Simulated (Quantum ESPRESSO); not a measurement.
## GdS: which magnetic order is lowest

A self-consistent run ends on one state, which hangs on the start. Several orders of GdS are started in Quantum ESPRESSO and their energies compared.

Calculated with Quantum ESPRESSO 7.5; PBE with U = 6 eV on Gd f (atomic projectors); plane waves with SSSP 1.3 efficiency PBE potentials, no spin-orbit coupling.

## Step 1: Set-up

The structure is cubic, space group Fm-3m (No. 225). The conventional cell has a = 5.591 Å, b = 5.591 Å, c = 5.591 Å, α = 90.00°, β = 90.00°, γ = 90.00°. Nearest to Gd lie 6 S at 2.80 Å. Nearest to S lie 6 Gd at 2.80 Å. Farther neighbours and most contacts between anions are not listed.

The cell comes from Materials Project 2023-11-01, a database of computed structures, and need not be the stable phase.

## Step 2: Start 1: ferro +

The signs are those of the starting moments on the seeded atoms, the atoms that are given a moment.

File pw.in:

```
&CONTROL
  calculation = 'scf'
  prefix = 'pwscf'
  outdir = './tmp'
  pseudo_dir = './pseudo'
  disk_io = 'nowf'
/
&SYSTEM
  ibrav = 0
  celldm(1) = 8
  nat = 2
  ntyp = 2
  ecutwfc = 50
  ecutrho = 400
  nbnd = 22
  occupations = 'smearing'
  smearing = 'fd'
  degauss = 0.00367493
  nspin = 2
  starting_magnetization(1) = 0.3889
  starting_magnetization(2) = 0
/
&ELECTRONS
  conv_thr = 4d-09
  electron_maxstep = 150
  mixing_beta = 0.3
/
ATOMIC_SPECIES
Gd    157.2500 Gd.paw.z_18.atompaw.wentzcovitch.v1.2.upf
S      32.0600 s_pbe_v1.4.uspp.F.UPF
CELL_PARAMETERS alat
   0.0000000000000    0.6603644154313    0.6603644154313
   0.6603644154313    0.0000000000000    0.6603644154313
   0.6603644154313    0.6603644154313    0.0000000000000
ATOMIC_POSITIONS crystal
Gd      0.0000000000    0.0000000000    0.0000000000
S       0.5000000000    0.5000000000    0.5000000000
K_POINTS automatic
8 8 8 0 0 0
HUBBARD {atomic}
U Gd-4f 6.0000
```

The run is started by

```bash
> OMP_NUM_THREADS=1 mpirun -n 4 pw.x -nk 4 -in pw.in > pw.out
```

The log of the run:

```text
Program PWSCF v.7.5 starts

     file Gd.paw.z_18.atompaw.wentzcovitch.v1.2.upf: wavefunction(s)  6S 0P 5D 0D 4F 0F renormalized
     Message from routine setup:
     using ibrav=0 with symmetry is DISCOURAGED, use correct ibrav instead

     K-points division:     npool     =       4
     Subspace diagonalization in iterative solution of the eigenvalue problem:

     G-vector sticks info
     --------------------
     sticks:   dense  smooth     PW     G-vecs:    dense   smooth      PW
     Sum        1531     769    241                39885    14163    2421

     Using Slab Decomposition

     bravais-lattice index     =            0
     lattice parameter (alat)  =       8.0000  a.u.
     unit-cell volume          =     294.8838 (a.u.)^3
     number of atoms/cell      =            2
     number of atomic types    =            2
     number of electrons       =        24.00
     number of Kohn-Sham states=           22
     kinetic-energy cutoff     =      50.0000  Ry
     charge density cutoff     =     400.0000  Ry
     scf convergence threshold =      4.0E-09
     mixing beta               =       0.3000
     number of iterations used =            8  plain     mixing
     Exchange-correlation=  SLA  PW   PBX  PBC
                           (   1   4   3   4   0   0   0)
     Hubbard projectors: atomic
     Hubbard parameters of DFT+U (Dudarev formulation) in eV:
     U(Gd-4f) =  6.0000

     Internal variables: lda_plus_u =T, lda_plus_u_kind = 0

     Internal variables: orbital_resolved =F, hub_pot_fix =F, apply_U = F

     celldm(1)=   8.000000  celldm(2)=   0.000000  celldm(3)=   0.000000
     celldm(4)=   0.000000  celldm(5)=   0.000000  celldm(6)=   0.000000

     crystal axes: (cart. coord. in units of alat)
               a(1) = (   0.000000   0.660364   0.660364 )
               a(2) = (   0.660364   0.000000   0.660364 )
               a(3) = (   0.660364   0.660364   0.000000 )

     reciprocal axes: (cart. coord. in units 2 pi/alat)
               b(1) = ( -0.757158  0.757158  0.757158 )
               b(2) = (  0.757158 -0.757158  0.757158 )
               b(3) = (  0.757158  0.757158 -0.757158 )

     PseudoPot. # 1 for Gd read from file:
     Gd.paw.z_18.atompaw.wentzcovitch.v1.2.upf
     Pseudo is Projector augmented-wave + core cor, Zval = 18.0
     Generated using ATOMPAW code
     Shape of augmentation charge: BESSEL
     Using radial grid of 1110 points,  8 beta functions with:
                l(1) =   0
                l(2) =   0
                l(3) =   1
                l(4) =   1
                l(5) =   2
                l(6) =   2
                l(7) =   3
                l(8) =   3
     Q(r) pseudized with 0 coefficients

     PseudoPot. # 2 for S  read from file:
     s_pbe_v1.4.uspp.F.UPF
     Pseudo is Ultrasoft + core correction, Zval =  6.0
     Generated by new atomic code, or converted to UPF format
     Using radial grid of  907 points,  6 beta functions with:
                l(1) =   0
                l(2) =   0
                l(3) =   1
                l(4) =   1
                l(5) =   2
                l(6) =   2
     Q(r) pseudized with  8 coefficients,  rinner =    1.300   1.300   1.300
                                                       1.300   1.300

     atomic species   valence    mass     pseudopotential
     Gd               18.00   157.25000     Gd( 1.00)
     S                 6.00    32.06000     S ( 1.00)

     Starting magnetic structure
     atomic species   magnetization
     Gd              0.389
     S               0.000

     48 Sym. Ops., with inversion, found

   Cartesian axes

     site n.     atom                  positions (alat units)
         1        Gd     tau(   1) = (   0.0000000   0.0000000   0.0000000  )
         2        S      tau(   2) = (   0.6603644   0.6603644   0.6603644  )

     number of k points=    29  Fermi-Dirac smearing, width (Ry)=  0.0037
                       cart. coord. in units 2pi/alat
        k(    1) = (   0.0000000   0.0000000   0.0000000), wk =   0.0019531
        k(    2) = (   0.0946447   0.0946447  -0.0946447), wk =   0.0156250
        k(    3) = (   0.1892894   0.1892894  -0.1892894), wk =   0.0156250
        k(    4) = (   0.2839341   0.2839341  -0.2839341), wk =   0.0156250
        k(    5) = (  -0.3785788  -0.3785788   0.3785788), wk =   0.0078125
        [... 24 further k-points ...]

     Dense  grid:    39885 G-vectors     FFT dimensions: (  48,  48,  48)

     Smooth grid:    14163 G-vectors     FFT dimensions: (  36,  36,  36)

     Generating pointlists ...
     new r_m :   0.2724 (alat units)  2.1792 (a.u.) for type    1
     new r_m :   0.2724 (alat units)  2.1792 (a.u.) for type    2

     Initial potential from superposition of free atoms

     starting charge      23.9948, renormalised to      24.0000

     STARTING HUBBARD OCCUPATIONS:

     =================== HUBBARD OCCUPATIONS ===================
     ------------------------ ATOM    1 ------------------------
     Tr[ns(  1)] (up, down, total) =   7.00000  0.00000  7.00000
     Atomic magnetic moment for atom   1 =   7.00000
     [... lines left out ...]
     Number of occupied Hubbard levels =    7.0000

     Atomic wfc used for Hubbard projectors are NOT orthogonalized

     Starting wfcs are   36 randomized atomic wfcs
     Checking if some PAW data can be deallocated...

     Self-consistent Calculation

     iteration #  1     ecut=    50.00 Ry     beta= 0.30
     Davidson diagonalization with overlap
     ethr =  1.00E-02,  avg # of iterations =  6.9

     =================== HUBBARD OCCUPATIONS ===================
     ------------------------ ATOM    1 ------------------------
     Tr[ns(  1)] (up, down, total) =   7.00797  0.03991  7.04788
     Atomic magnetic moment for atom   1 =   6.96806
     [... lines left out ...]
     Number of occupied Hubbard levels =    7.0479

     total energy              =    -708.23919801 Ry
     estimated scf accuracy    <       0.28733717 Ry

     total magnetization       =     7.56 Bohr mag/cell
     absolute magnetization    =     7.70 Bohr mag/cell

     iteration #  2     ecut=    50.00 Ry     beta= 0.30
     Davidson diagonalization with overlap
     ethr =  1.20E-03,  avg # of iterations =  1.9

     total energy              =    -708.35644642 Ry
     estimated scf accuracy    <       0.12736602 Ry

     total magnetization       =     7.51 Bohr mag/cell
     absolute magnetization    =     7.64 Bohr mag/cell

     iteration #  3     ecut=    50.00 Ry     beta= 0.30
     Davidson diagonalization with overlap
     ethr =  5.31E-04,  avg # of iterations =  1.4

     total energy              =    -708.37688485 Ry
     estimated scf accuracy    <       0.01779004 Ry

     total magnetization       =     7.41 Bohr mag/cell
     absolute magnetization    =     7.53 Bohr mag/cell

     [... further iterations left out ...]

     iteration #  8     ecut=    50.00 Ry     beta= 0.30
     Davidson diagonalization with overlap
     ethr =  8.42E-09,  avg # of iterations =  2.5

     total energy              =    -708.37922292 Ry
     estimated scf accuracy    <       0.00000020 Ry

     total magnetization       =     7.25 Bohr mag/cell
     absolute magnetization    =     7.32 Bohr mag/cell

     iteration #  9     ecut=    50.00 Ry     beta= 0.30
     Davidson diagonalization with overlap
     ethr =  8.31E-10,  avg # of iterations =  4.2

     total energy              =    -708.37922389 Ry
     estimated scf accuracy    <       0.00000005 Ry

     total magnetization       =     7.25 Bohr mag/cell
     absolute magnetization    =     7.32 Bohr mag/cell

     iteration # 10     ecut=    50.00 Ry     beta= 0.30
     Davidson diagonalization with overlap
     ethr =  2.25E-10,  avg # of iterations =  2.7

     total energy              =    -708.37922396 Ry
     estimated scf accuracy    <       0.00000004 Ry

     total magnetization       =     7.25 Bohr mag/cell
     absolute magnetization    =     7.32 Bohr mag/cell

     iteration # 11     ecut=    50.00 Ry     beta= 0.30
     Davidson diagonalization with overlap
     ethr =  1.60E-10,  avg # of iterations =  2.3

     Magnetic moment per site  (integrated on atomic sphere of radius R)
     atom   1 (R=0.272)  charge= 15.1866  magn=  7.0625
     atom   2 (R=0.272)  charge=  5.2301  magn= -0.0319

     End of self-consistent calculation

     =================== HUBBARD OCCUPATIONS ===================
     ------------------------ ATOM    1 ------------------------
     Tr[ns(  1)] (up, down, total) =   7.00981  0.04027  7.05008
     Atomic magnetic moment for atom   1 =   6.96955
     [... lines left out ...]
     Number of occupied Hubbard levels =    7.0501

     [... lines left out ...]
     the Fermi energy is    13.9072 ev

!    total energy              =    -708.37922397 Ry
     estimated scf accuracy    <          1.2E-09 Ry
     smearing contrib. (-TS)   =      -0.00058899 Ry
     internal energy E=F+TS    =    -708.37863498 Ry

     The total energy is F=E-TS. E is the sum of the following terms:
     one-electron contribution =     -97.05096160 Ry
     hartree contribution      =      64.95703407 Ry
     xc contribution           =     -32.23709443 Ry
     ewald contribution        =    -178.49355274 Ry
     Hubbard energy            =       0.00664918 Ry
     one-center paw contrib.   =    -465.56070947 Ry

     total magnetization       =     7.25 Bohr mag/cell
     absolute magnetization    =     7.32 Bohr mag/cell

     convergence has been achieved in  11 iterations

=------------------------------------------------------------------------------=
   JOB DONE.
=------------------------------------------------------------------------------=
```

Run time: 17 s. Hardware: 4 MPI ranks of Intel Xeon 6975P-C (Granite Rapids), shared host; peak memory 0.88 GiB; 68 s of CPU time.

Spin moment in the atom's sphere by atom:

```csv
atom,spin moment in the atom's sphere (μB)
Gd1,7.06
S2,-0.03
```

Read from the output:

| Quantity | Value |
| --- | --- |
| smearing term TS | 0.008014 eV |
| magnetization | 7.248 μB |
| absolute magnetization | 7.319 μB |
| final state | ferromagnetic |

Spin density in the ac plane of the conventional cell at fractional y = 0.000, with atoms of Gd and S within 0.2 Å of it.

Values in units of 1e0 e/Å³, 15 rows by 15 columns, each cell a mean:
```
7.5 3.4 0.4 0.0 0.0 0.0 0.0 0.0 0.0 0.0 0.0 0.0 0.1 1.6 6.0
2.1 0.8 0.1 0.0 0.0 0.0 0.0 0.0 0.0 0.0 0.0 0.0 0.0 0.4 1.6
0.1 0.1 0.0 0.0 0.0 0.0 0.0 0.0 0.0 0.0 0.0 0.0 0.0 0.0 0.1
0.0 0.0 0.0 0.0 0.0 0.0 0.0 0.0 0.0 0.0 0.0 0.0 0.0 0.0 0.0
0.0 0.0 0.0 0.0 0.0 0.0 0.1 0.1 0.1 0.0 0.0 0.0 0.0 0.0 0.0
0.0 0.0 0.0 0.0 0.0 0.1 0.8 1.9 1.4 0.3 0.0 0.0 0.0 0.0 0.0
0.0 0.0 0.0 0.0 0.0 0.5 3.5 7.3 5.5 1.4 0.1 0.0 0.0 0.0 0.0
0.0 0.0 0.0 0.0 0.0 0.7 4.7 9.6 7.3 1.9 0.1 0.0 0.0 0.0 0.0
0.0 0.0 0.0 0.0 0.0 0.3 2.1 4.7 3.5 0.8 0.1 0.0 0.0 0.0 0.0
0.0 0.0 0.0 0.0 0.0 0.0 0.3 0.7 0.5 0.1 0.0 0.0 0.0 0.0 0.0
0.0 0.0 0.0 0.0 0.0 0.0 0.0 0.0 0.0 0.0 0.0 0.0 0.0 0.0 0.0
0.0 0.0 0.0 0.0 0.0 0.0 0.0 0.0 0.0 0.0 0.0 0.0 0.0 0.0 0.0
0.6 0.2 0.0 0.0 0.0 0.0 0.0 0.0 0.0 0.0 0.0 0.0 0.0 0.1 0.4
4.3 1.8 0.2 0.0 0.0 0.0 0.0 0.0 0.0 0.0 0.0 0.0 0.1 0.8 3.4
9.3 4.3 0.6 0.0 0.0 0.0 0.0 0.0 0.0 0.0 0.0 0.0 0.1 2.1 7.5
```
Columns run along a (5.6 Å), rows up along c (5.6 Å), edges of the conventional cell, whose origin can differ from the input's. Atoms in or near the plane, at fractional coordinates: Gd at (0.00, 0.00), Gd at (0.50, 0.50), S at (0.50, 0.00), S at (0.00, 0.50).

Valence density in the ac plane of the conventional cell at fractional y = 0.000, with atoms of Gd and S within 0.2 Å of it. It is the smooth field of the valence electrons, not physical close to the nuclei.

Ten steps, logarithmic in the rise over the least value, from '0' (0 e/Å³) to '9' (12 e/Å³), each cell a mean:
```
985224444431379
763113444321257
431001233210023
210000121100011
321001333200123
443113677421234
443225899731344
444226899732344
443114788631244
432102465310134
221000122100012
210001122100012
542012343310135
874123444421368
985224444432479
```
Columns run along a (5.6 Å), rows up along c (5.6 Å), edges of the conventional cell, whose origin can differ from the input's. Atoms in or near the plane, at fractional coordinates: Gd at (0.00, 0.00), Gd at (0.50, 0.50), S at (0.50, 0.00), S at (0.00, 0.50).

(Continued in part 2 of 2.)

[Logs and program files are shortened in this print: banners, set-up blocks, solver, clock and traceback lines can be left out without a mark of their own.]

[Logs are printed without paths, hosts, clocks, repeated set-up lines and the standing remarks that a program may print on its own settings, such as how far it seeks lower states.]

[Hosts, paths, dates, database ids (printed as entryN), source tags and the programs' standing remarks are cut or masked in the printed files.]

[Where a cell is said to come from a database of computed structures, the database is the Materials Project.]
